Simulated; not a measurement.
# IrSI (model structure): convergence and level of theory in optics, part 2 of 2

Aim: to see which settings the spectrum of IrSI (model structure) depends on, and what each costs. The cell was made here by substitution or stacking, whether or not such a phase is known.

DFT, PBE, plane-wave PAW, default files, scalar-relativistic, independent-particle optical response without local fields.

So far. Step 4 (Spin-orbit coupling): The static polarisability goes from 8.61 to 9.52 Å, the least direct gap goes from 1.32 to 0.955 eV, the onset goes from 1.32 to 0.955 eV and the strongest peak, at 4.19 eV before, now lies at 6.72 eV (another peak of like height takes the lead), at 7.0 times the base run's time.

### 7. Coarser mesh, 9×9×1 (continued)

The absorbance of the free sheet has structure finer than the step of the table below, so its rows give means over 0.5 eV, whole bins alone (the curve runs from 0 to 12 eV). Peaks (eV: height): base run 1.55: 16.6, 2.20: 15.1, 2.85: 16.1, 4.20: 17.1, 4.50: 16.5, 9.85: 14.8, 11.30: 14.4; coarser mesh, 9×9×1 1.55: 16.6, 2.20: 15.1, 2.85: 16.1, 4.20: 17.1, 4.50: 16.5, 9.85: 14.8, 11.30: 14.4.

The runs together. Absorbance of the free sheet against photon energy; means over each step:

| photon energy (eV) | base run (%) | coarser mesh, 9×9×1 (%) |
| --- | --- | --- |
| 0.5 | 0 | 0 |
| 1.0 | 0.0629 | 0.0629 |
| 1.5 | 9.99 | 9.99 |
| 2.0 | 11.7 | 11.7 |
| 2.5 | 11.4 | 11.4 |
| 3.0 | 10.0 | 10.0 |
| 3.5 | 5.23 | 5.23 |
| 4.0 | 6.67 | 6.67 |
| 4.5 | 14.3 | 14.3 |
| 5.0 | 9.40 | 9.40 |
| 5.5 | 11.2 | 11.2 |
| 6.0 | 9.57 | 9.58 |
| 6.5 | 13.2 | 13.2 |
| 7.0 | 11.3 | 11.3 |
| 7.5 | 10.1 | 10.1 |
| 8.0 | 9.75 | 9.76 |
| 8.5 | 10.5 | 10.5 |
| 9.0 | 11.1 | 11.1 |
| 9.5 | 11.4 | 11.4 |
| 10.0 | 13.5 | 13.5 |
| 10.5 | 13.8 | 13.8 |
| 11.0 | 11.6 | 11.6 |
| 11.5 | 12.0 | 12.0 |

The static polarisability hardly moves (8.615 to 8.616 Å), the least direct gap stays at 1.32 eV, the onset stays at 1.32 eV and the strongest peak stays at 4.19 eV, in 52 % of the base run's time.

### 8. Settings drawn wide

Against step 3, at the same geometry, the density grid and the cutoff change.

A run with unusual but legal settings.

The input, input.yaml:

```yaml
crystal:
  lattice:
    - [3.6402390401, 0.0010432255, 0.0]
    - [-1.8210718191, 3.1519896553, 0.0]
    - [0.0, 0.0, 29.3188043746]
  atoms:
    - { symbol: Ir, position: [0.000825085, -0.000825085, 0.3292233092] }
    - { symbol: I, position: [0.3341379831, 0.6658620169, 0.2679684679] }
    - { symbol: S, position: [0.6675009019, 0.3324990981, 0.3676893823] }
  periodic: [true, true, false]
kpoints:
  mp_grid: { grid: [8, 8, 1] }
scf:
  occupations: { method: fixed }
hamiltonian:
  xc: pbe
  pseudopotentials: { kind: paw }
output:
  optics:
    e_range: [0, 12]
    de: 0.05
    sigma: 0.1
    nscf_kmesh: { grid: [15, 15, 1] }
    bands: { spectra_wanted_up_to: 12 }
basis:
  xc_grid: 2
  ecutwfc: "550 eV"
```

Started as:

```
$ dft run input.yaml --threads 4 --pin off --max-ram 8192MiB --backend cpu --events-out ev --progress --plain --runs-dir out
```

Numbers of over 12 decimals in the logs are rounded to 6 here.

Log:

```text
[...]
Crystal: 3 atoms, lattice volume = 336.460 Å³
Basis set: ecut = 550 eV, 9695 PW (Γ), exchange–correlation on 60×60×450 points (8 copies of the dense FFT grid, shifted against one another)
Bands: 24, of which v1, the nominal top of the filled ones, is band 20 counted from 1 (19 counted from 0)
[...]
k-points: 21 of 64 (time reversal used)
[...]
SCF 1 converged in 14 iterations: F = -20350.441055 eV  dr2 = 6.71e-12
[...]
SCF converged after 14 iterations
Free energy (F): -20350.441055 eV
[...]
Fermi energy:    -4.906905 eV
[...]
(head of the table of spectra)
# eps_inf(xx yy zz) = 4.691541 4.691633 2.636716
# eps_inf_bands = all
# eps_inf_summed_bands(xx yy zz) = 4.656087 4.656179 2.600174
# eps_inf_completed(xx yy zz) = 4.691541 4.691633 2.636716
# k_sum = mesh_cells
# eps2_relative_error = 0.0011
# eps_inf_relative_error = 0.0039
# f_sum_n_eff(xx yy zz) = 22.469278 22.469038 22.329035 of n_electrons = 40.000000
# f_sum_n_eff_momentum_only(xx yy zz) = 18.973994 18.973428 18.869490
# n_bands = 63
# n_bands_set_by = photon_energy
# valid_up_to_ev = 17.596233
# evaluated_top_ev = 112.400000
# all_electron_strengths = true
# band_completion = completed
# lanczos_steps = 10
# wanted_up_to_ev = 12.000000
# change_inside_cells = 0.0007 (estimated)
```

Run time: 94 s. Hardware: 4 threads of Intel Xeon Platinum 8488C (Sapphire Rapids), shared host; peak memory 2.6 GiB; 6.1 min of CPU time.

Numbers from this step:

```
static polarisability along x                       : 8.613 Å
peak absorbance                                     : 17.20 %
bands summed                                        : 63
spectra valid up to                                 : 17.60 eV
program's estimate of the k-sum error in Im epsilon : 0.11 %
electrons in the f-sum                              : 22.47
```

The absorbance of the free sheet has structure finer than the step of the table below, so its rows give means over 0.5 eV, whole bins alone (the curve runs from 0 to 12 eV). Peaks (eV: height): base run 1.55: 16.6, 2.20: 15.1, 2.85: 16.1, 4.20: 17.1, 4.50: 16.5, 9.85: 14.8, 11.30: 14.4; settings drawn wide 1.55: 16.6, 2.20: 15.1, 2.85: 16.1, 4.20: 17.1, 4.50: 16.5, 9.85: 14.8, 11.30: 14.5.

The runs together. Absorbance of the free sheet against photon energy; means over each step:

| photon energy (eV) | base run (%) | settings drawn wide (%) |
| --- | --- | --- |
| 0.5 | 0 | 0 |
| 1.0 | 0.0629 | 0.0625 |
| 1.5 | 9.99 | 9.98 |
| 2.0 | 11.7 | 11.7 |
| 2.5 | 11.4 | 11.4 |
| 3.0 | 10.0 | 10.0 |
| 3.5 | 5.23 | 5.23 |
| 4.0 | 6.67 | 6.67 |
| 4.5 | 14.3 | 14.3 |
| 5.0 | 9.40 | 9.39 |
| 5.5 | 11.2 | 11.3 |
| 6.0 | 9.57 | 9.57 |
| 6.5 | 13.2 | 13.2 |
| 7.0 | 11.3 | 11.4 |
| 7.5 | 10.1 | 10.0 |
| 8.0 | 9.75 | 9.77 |
| 8.5 | 10.5 | 10.5 |
| 9.0 | 11.1 | 11.0 |
| 9.5 | 11.4 | 11.4 |
| 10.0 | 13.5 | 13.5 |
| 10.5 | 13.8 | 13.8 |
| 11.0 | 11.6 | 11.5 |
| 11.5 | 12.0 | 12.0 |

The static polarisability stays at 8.61 Å, the least direct gap stays at 1.32 eV, the onset stays at 1.32 eV and the strongest peak stays at 4.19 eV, at 1.5 times the base run's time.

### 9. The ladder

Missteps, static runs and runs along another axis are left out of this table.

Times are for 4 threads of Intel Xeon Platinum 8488C (Sapphire Rapids), shared host. Results by setting:

| no. | run | strongest absorbance peak (eV) | static polarisability along x (Å) | onset (0.5 % absorbance, or the direct gap if higher) (eV) | time | memory (GiB) |
| --- | --- | --- | --- | --- | --- | --- |
| 1 | spectrum | 4.187 | 8.615 | 1.323 | 63 s | 1.9 |
| 2 | spin-orbit coupling | 6.722 | 9.523 | 0.9547 | 7.4 min | 5.7 |
| 3 | functional LDA | 1.470 | 9.313 | 1.284 | 62 s | 1.9 |
| 4 | coarser mesh, 9×9×1 | 4.187 | 8.616 | 1.323 | 33 s | 1.4 |
| 5 | settings drawn wide | 4.187 | 8.613 | 1.323 | 94 s | 2.6 |

### 10. Summary of results

* static polarisability along x: 8.61 Å
* onset (0.5 % absorbance, or the direct gap if higher): 1.32 eV
* strongest absorbance peak: 4.19 eV
* peak absorbance: 17.2 %

The static polarisability, missteps apart, moves most in “spin-orbit coupling” (+11 %) and “functional LDA” (+8 %). It changes by under 1 % in “settings drawn wide” and “coarser mesh, 9×9×1”. Lines 0.1 eV wide carry a tail of absorption under the direct gap, past the threshold already at 1.23 eV. Excitons and phonon-assisted transitions are missing, and so are local fields; PBE gaps are as a rule too small, which pulls the onset down and the polarisability up. In the base run ε includes the program's bounded estimate of what the bands above those summed add. Spin-orbit coupling is left out of the base run although heavy atoms are present. In the base run the cell is 29.3 Å high, and the in-plane polarisability is (ε − 1) times that height over 4π; a run in another cell uses its own height.

[Logs are printed without paths, hosts, clocks, repeated set-up lines and the standing remarks that a program may print on its own settings, such as how far it seeks lower states.]

[Hosts, paths, dates, database ids (printed as entryN), source tags and the programs' standing remarks are cut or masked in the printed files.]
